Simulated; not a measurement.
## YSi2: the spin part of the Knight shift

Wanted: spin susceptibility and spin part of the Knight shift of YSi2, from the response to a Zeeman field.

Main program and level: unnamed code; DFT, PBE, plane-wave PAW, default files (PAW set soft_2), collinear spin, scalar-relativistic.

### Step 1. Starting point

Symmetry: P6/mmm, No. 191, hexagonal system. Conventional cell: a = 3.850 Å, b = 3.850 Å, c = 4.140 Å, α = 90.00°, β = 90.00°, γ = 120.00°. Y has 12 Si at 3.04 Å nearest. Nearest to Si lie 3 Si at 2.22 Å and 6 Y at 3.04 Å. Farther neighbours are not listed.

The cell is an entry of the Crystallography Open Database; it need not be the form that is stable at ambient conditions.

### Step 2. Applying a field to the spins

A field acting on the spins alone polarises the electrons at the Fermi level, and through exchange the cores. The spin density that this leaves at a nucleus gives the contact field (2μ₀/3) μB ρ_s, and its ratio to B is the isotropic contact shift K; the spin-dipolar anisotropy is not included. The field, 300 T, is far above laboratory fields so that the moment stands clear of numerical noise; it splits the spins by 35 meV, against a smearing of 100 meV. The net moment comes from states near the Fermi level, so the mesh must be dense.

input.yaml

```yaml
crystal:
  lattice:
    - [3.85, 0.0, 0.0]
    - [-1.925, 3.3341978046, 0.0]
    - [0.0, 0.0, 4.14]
  atoms:
    - { symbol: "Y", position: [0.0, 0.0, 0.0] }
    - { symbol: Si, position: [0.6666666667, 0.3333333333, 0.5] }
    - { symbol: Si, position: [0.3333333333, 0.6666666667, 0.5] }
kpoints:
  mp_grid: { grid: [13, 13, 11] }
scf:
  lower_state_search: "off"
  occupations: { method: fermi_dirac, width: 0.1 }
  convergence: { dr2_threshold: 1.0e-10 }
hamiltonian:
  xc: pbe
output:
  efg: { contact_densities: true }
  forces: false
  dos: { de: 0.02 }
  write_density: true
  write_potential: true
  elf: true
  volumetric_format: npy
magnetization:
  spin_polarized: true
  magnetic_field: 300
```

On the command line:

```console
$ dft run input.yaml --threads 4 --pin off --max-ram 8192MiB --backend cpu --events-out ev --progress --plain --runs-dir out
```

Numbers of over 12 decimals in the logs are rounded to 6 here.

The program printed:

```text
[a pick of lines, long numbers rounded; other set-up, energy and force rows are left out]
Functional definition: PBE
Basis set: ecut = 420 eV, 1057 PW (Γ)
Symmetry: 24 space group operations
k-points: 126 of 1859
SCF iter   1: F=—  HF=-5120.434261 eV  |F-HF|=—  |Δ(HF+E_count)|=         —  Δρ=2.21e-2 (↑2.20e-2 ↓2.21e-2)  dr2=2.62e-1  dr2_m=1.52e-1  M=1.804 μB ∫|m|=1.804 μB  ethr=1.36e-3  ⟨swp⟩=1.0  Hψ=26059  notcnv=0
SCF iter   2: F=—  HF=-5121.499528 eV  |F-HF|=—  |Δ(HF+E_count)|=         —  Δρ=1.86e-2 (↑1.85e-2 ↓1.86e-2)  dr2=2.61e-1  dr2_m=8.47e-2  M=0.465 μB ∫|m|=0.465 μB  β_m=0.30  ethr=1.36e-3  ⟨swp⟩=2.0  Hψ=4500  notcnv=0
preconditioner: auto → none  [metal: Δε(μ)=0.003 eV  Ē_g=7.849 eV  σ=0.100 eV  W_gap=0.01  n_scr=8 (ndim 8)  ℏωp=16.9 eV  f_vac=0.000  D(μ)=1.38/eV (n_scr^D=8)  sad-step TF]
SCF iter   3: F=—  HF=-5121.544665 eV  |F-HF|=—  |Δ(HF+E_count)|=   4.51e-2  Δρ=1.43e-2 (↑1.42e-2 ↓1.43e-2)  dr2=1.53e-1  dr2_m=4.92e-2  M=0.375 μB ∫|m|=0.375 μB  β_m=0.30  ethr=1.36e-3  ⟨swp⟩=1.0  Hψ=3533  notcnv=0
SCF iter   4: F=—  HF=-5121.556397 eV  |F-HF|=—  |Δ(HF+E_count)|=   1.17e-2  Δρ=7.59e-3 (↑7.59e-3 ↓7.57e-3)  dr2=7.47e-4  dr2_m=2.77e-2  M=0.303 μB ∫|m|=0.303 μB  β_m=0.30  ethr=8.07e-4  ⟨swp⟩=2.7  Hψ=5928  notcnv=0
SCF iter   5: F=—  HF=-5121.581906 eV  |F-HF|=—  |Δ(HF+E_count)|=   2.55e-2  Δρ=5.85e-3 (↑5.84e-3 ↓5.85e-3)  dr2=3.47e-4  dr2_m=1.65e-2  M=0.247 μB ∫|m|=0.247 μB  β_m=0.30  ethr=3.93e-6  ⟨swp⟩=2.1  Hψ=5716  notcnv=0
SCF iter   6: F=—  HF=-5121.597254 eV  |F-HF|=—  |Δ(HF+E_count)|=   1.53e-2  Δρ=4.52e-3 (↑4.50e-3 ↓4.52e-3)  dr2=3.40e-5  dr2_m=9.88e-3  M=0.203 μB ∫|m|=0.203 μB  β_m=0.30  ethr=1.83e-6  ⟨swp⟩=2.0  Hψ=5329  notcnv=0
SCF iter   7: F=—  HF=-5121.607071 eV  |F-HF|=—  |Δ(HF+E_count)|=   9.82e-3  Δρ=3.50e-3 (↑3.49e-3 ↓3.50e-3)  dr2=3.92e-6  dr2_m=5.95e-3  M=0.168 μB ∫|m|=0.168 μB  β_m=0.30  ethr=1.79e-7  ⟨swp⟩=2.0  Hψ=6119  notcnv=0
SCF iter   8: F=—  HF=-5121.613152 eV  |F-HF|=—  |Δ(HF+E_count)|=   6.08e-3  Δρ=2.72e-3 (↑2.72e-3 ↓2.72e-3)  dr2=1.26e-6  dr2_m=3.61e-3  M=0.140 μB ∫|m|=0.140 μB  β_m=0.30  ethr=2.07e-8  ⟨swp⟩=3.0  Hψ=7353  notcnv=0
SCF iter   9: F=—  HF=-5121.616918 eV  |F-HF|=—  |Δ(HF+E_count)|=   3.77e-3  Δρ=2.13e-3 (↑2.12e-3 ↓2.13e-3)  dr2=1.98e-6  dr2_m=2.20e-3  M=0.119 μB ∫|m|=0.119 μB  β_m=0.62  ethr=6.64e-9  ⟨swp⟩=3.0  Hψ=7518  notcnv=0
SCF iter  10: F=—  HF=-5121.623139 eV  |F-HF|=—  |Δ(HF+E_count)|=         —  Δρ=2.63e-4 (↑2.56e-4 ↓2.63e-4)  dr2=2.52e-6  dr2_m=3.26e-5  M=0.026 μB ∫|m|=0.026 μB  β_m=0.65  ethr=6.64e-9  ⟨swp⟩=8.1  Hψ=23762  notcnv=0
SCF iter  11: F=—  HF=-5121.623198 eV  |F-HF|=—  |Δ(HF+E_count)|=   5.88e-5  Δρ=1.39e-4 (↑1.39e-4 ↓1.34e-4)  dr2=1.60e-6  dr2_m=8.95e-6  M=0.030 μB ∫|m|=0.030 μB  β_m=0.82  ethr=6.64e-9  ⟨swp⟩=2.0  Hψ=7580  notcnv=0
SCF iter  12: F=—  HF=-5121.623226 eV  |F-HF|=—  |Δ(HF+E_count)|=   2.79e-5  Δρ=6.05e-5 (↑4.86e-5 ↓6.05e-5)  dr2=1.45e-5  dr2_m=4.95e-7  M=0.034 μB ∫|m|=0.034 μB  β_m=0.63  ethr=6.64e-9  ⟨swp⟩=3.1  Hψ=7222  notcnv=0
SCF iter  13: F=—  HF=-5121.623223 eV  |F-HF|=—  |Δ(HF+E_count)|=   2.83e-6  Δρ=1.11e-5 (↑1.11e-5 ↓1.10e-5)  dr2=5.36e-9  dr2_m=5.91e-8  M=0.035 μB ∫|m|=0.035 μB  β_m=0.77  ethr=6.64e-9  ⟨swp⟩=2.0  Hψ=6118  notcnv=0
SCF iter  14: F=—  HF=-5121.623223 eV  |F-HF|=—  |Δ(HF+E_count)|=   2.55e-7  Δρ=3.75e-6 (↑3.75e-6 ↓3.35e-6)  dr2=4.09e-9  dr2_m=5.68e-9  M=0.036 μB ∫|m|=0.036 μB  β_m=0.79  ethr=2.82e-11  ⟨swp⟩=3.0  Hψ=7369  notcnv=0
SCF iter  15: F=—  HF=-5121.623223 eV  |F-HF|=—  |Δ(HF+E_count)|=   2.69e-8  Δρ=5.73e-7 (↑4.90e-7 ↓5.73e-7)  dr2=2.04e-11  dr2_m=1.34e-10  M=0.036 μB ∫|m|=0.036 μB  β_m=0.88  ethr=1.00e-12  ⟨swp⟩=1.6  Hψ=12390  notcnv=0
SCF iter  16: F=-5121.623223 eV  HF=-5121.623223 eV  |F-HF|=1.46e-11  |Δ(HF+E_count)|=  5.37e-10  Δρ=1.23e-7 (↑1.23e-7 ↓8.54e-8)  dr2=4.14e-12  dr2_m=4.45e-12  M=0.036 μB ∫|m|=0.036 μB  β_m=0.90  ethr=1.00e-12  ⟨swp⟩=3.0  Hψ=8230  notcnv=0
SCF iter  17: F=-5121.623223 eV  HF=-5121.623223 eV  |F-HF|=9.09e-13  |Δ(HF+E_count)|=  2.18e-11  Δρ=2.49e-8 (↑2.11e-8 ↓2.49e-8)  dr2=1.31e-13  dr2_m=2.32e-13  M=0.036 μB ∫|m|=0.036 μB  β_m=0.92  ethr=1.00e-12  ⟨swp⟩=1.0  Hψ=8355  notcnv=0
SCF iter  18: F=-5121.623223 eV  HF=-5121.623223 eV  |F-HF|=9.09e-13  |Δ(HF+E_count)|=  1.82e-12  Δρ=7.65e-9 (↑7.65e-9 ↓7.49e-9)  dr2=5.27e-15  dr2_m=2.68e-14  M=0.036 μB ∫|m|=0.036 μB  ethr=1.00e-12  ⟨swp⟩=1.0  Hψ=8064  notcnv=0
SCF converged after 18 iterations
Magnetization: 0.0357 μB (9.5178 up, 9.4822 down)
Absolute magnetization: 0.0357 μB (∫|ρ↑−ρ↓|, with the PAW one-centre terms)
Per-site moments (μB) at R_I (Å): [(0.00710457, 1.252923), (0.00389542, 0.916904), (0.00389542, 0.916904)]
Free energy (F): -5121.623223 eV
Fermi energy:    12.067571 eV
--- PAW observables at the nuclei: V_zz in 10²¹ V/m², potentials from the cell's mean, atoms counted from 1 ---
  atom   1  Y  V_zz =    -0.600875   η = 0.0000   by run symmetry: allowed
            electrostatic potential = -5717.460924 V   contact ρ = 443884.120763 e/Å³   contact ρ_s (e/Å³): all electrons +0.024015, valence +0.024182
  atom   2  Si V_zz =    -0.765108   η = 0.0000   by run symmetry: allowed
            electrostatic potential = -1364.458361 V   contact ρ = 12809.630916 e/Å³   contact ρ_s (e/Å³): all electrons +0.076723, valence +0.076465
  atom   3  Si V_zz =    -0.765108   η = 0.0000   by run symmetry: allowed
            electrostatic potential = -1364.458361 V   contact ρ = 12809.630916 e/Å³   contact ρ_s (e/Å³): all electrons +0.076723, valence +0.076465
--- Band table (eV; the first three rows and the last of 252) ---
  k-point 0 ↑: bands = ["-30.5394", "-10.6433", "-10.4951", "-10.4951", "-0.8787", "8.6498", "8.6498", "8.8643", "10.0424", "12.0377", "13.2040", "13.2040", "14.5682", "14.5682"]
  k-point 1 ↑: bands = ["-30.5390", "-10.6568", "-10.4942", "-10.4942", "-0.8146", "8.2888", "8.6930", "8.6930", "10.6137", "12.0915", "12.7888", "12.7888", "15.0670", "15.0670"]
  k-point 2 ↑: bands = ["-30.5380", "-10.6927", "-10.4919", "-10.4919", "-0.6358", "7.4023", "8.8168", "8.8168", "11.5189", "12.1698", "12.1698", "12.2485", "14.3877", "14.3877"]
  k-point 125 ↓: bands = ["-30.4744", "-10.6582", "-10.6460", "-10.6064", "2.2926", "2.9592", "6.4636", "8.8189", "9.0871", "13.5717", "14.9015", "15.4504", "15.7476", "16.3997"]
```

Run time: 7.5 s. Hardware: 4 threads of Arm Neoverse V2, shared host; peak memory 0.47 GiB.

The moment is 0.0357 μB a cell, a spin susceptibility of 22.1 × 10⁻⁶ emu per mole of atoms. With 7.769 T for 1 e/Å³:

| site | nucleus | contact shift (ppm) | from valence states | rest (mostly cores) |
| --- | --- | --- | --- | --- |
| Y | 89Y | 622 | 626 | -4.3 |
| Si | 29Si | 1990 | 1980 | 6.7 |

The split depends on the files: semicore shells that they treat as valence count in the first part.

### Step 3. Is the response linear?

The shift is a ratio that holds only while the moment grows in step with the field, so the field is doubled.

Edit input.yaml of step 2 so:

```diff
@@ -20,9 +20,4 @@
   forces: false
-  dos: { de: 0.02 }
-  write_density: true
-  write_potential: true
-  elf: true
-  volumetric_format: npy
 magnetization:
   spin_polarized: true
-  magnetic_field: 300
+  magnetic_field: 600
```

The program printed:

```text
[a pick of lines, long numbers rounded; other set-up, energy and force rows are left out]
[...]
Basis set: ecut = 420 eV, 1057 PW (Γ)
[... 1 set-up line as in the run before ...]
k-points: 126 of 1859
[...]
SCF converged after 19 iterations
Magnetization: 0.0712 μB (9.5356 up, 9.4644 down)
Absolute magnetization: 0.0712 μB (∫|ρ↑−ρ↓|, with the PAW one-centre terms)
Per-site moments (μB) at R_I (Å): [(0.014190, 1.252923), (0.00777486, 0.916904), (0.00777486, 0.916904)]
Free energy (F): -5121.624152 eV
Fermi energy:    12.068624 eV
[...]
atom   1  Y  V_zz =    -0.590406   η = 0.0000   by run symmetry: allowed
[...]
atom   2  Si V_zz =    -0.766086   η = 0.0000   by run symmetry: allowed
[...]
atom   3  Si V_zz =    -0.766086   η = 0.0000   by run symmetry: allowed
[...]
```

Run time: 6.6 s. Hardware: 4 threads; peak memory 0.46 GiB; 24 s of CPU time.

The moment goes from 0.0357 to 0.0712 μB, a factor of 2.00, and the shift of Y from 622 to 630 ppm. The response is linear on all sites, to 3 % of the larger of shift and valence part or 3 ppm; the largest move is +8 ppm, on Y.

### Step 4. How settled the numbers are

Each row names what differs in the settings from the first run, the PAW files staying the same unless named (PBE, default files (PAW set soft_2), mesh 13×13×11, fermi dirac smearing of 0.1 eV, cutoff 420 eV, 300 T). Shifts in ppm; times on 4 threads of Arm Neoverse V2, shared host.

| run | time | χ_s (10⁻⁶ emu/mol) | Y | Si |
| --- | --- | --- | --- | --- |
| first run | 7.5 s | 22.1 | 622 | 1990 |
| mesh 7×7×6 | 2.3 s | 18.9 | 1310 | 1890 |
| volume × 0.960 | 5.9 s | 22.2 | 509 | 1930 |
| fermi dirac 0.2 eV | 6.2 s | 20.3 | 913 | 1900 |

### Step 5. Results

```json
{
 "89Y contact shift": "622 ppm",
 "29Si contact shift": "1990 ppm",
 "spin susceptibility": "22.1 × 10⁻⁶ emu per mole of atoms"
}
```

In words: The spin part of the Knight shift is 622 ppm on Y and 1990 ppm on Si in the first run. For its size, with shifts under 60 ppm counted as 60, Y moves most with the settings. Widening the smearing to 0.2 eV changes the shift of Y by +47 %. No row of the table has a finer mesh on this cell, so the value may still hold a sampling error; the coarser mesh 7×7×6 differs by +110 % on Y. Over the rows of this table on the first cell the shift spans 622 to 1310 ppm on Y and 1890 to 1990 ppm on Si. 1 further run of this session (failed, refused or on trial settings) is not shown. The orbital shift is left out; on d- and f-block metals such as Y it can be large.

[Logs are printed without paths, hosts, clocks, repeated set-up lines and the standing remarks that a program may print on its own settings, such as how far it seeks lower states.]

[Hosts, paths, dates, database ids (printed as entryN), source tags and the programs' standing remarks are cut or masked in the printed files.]
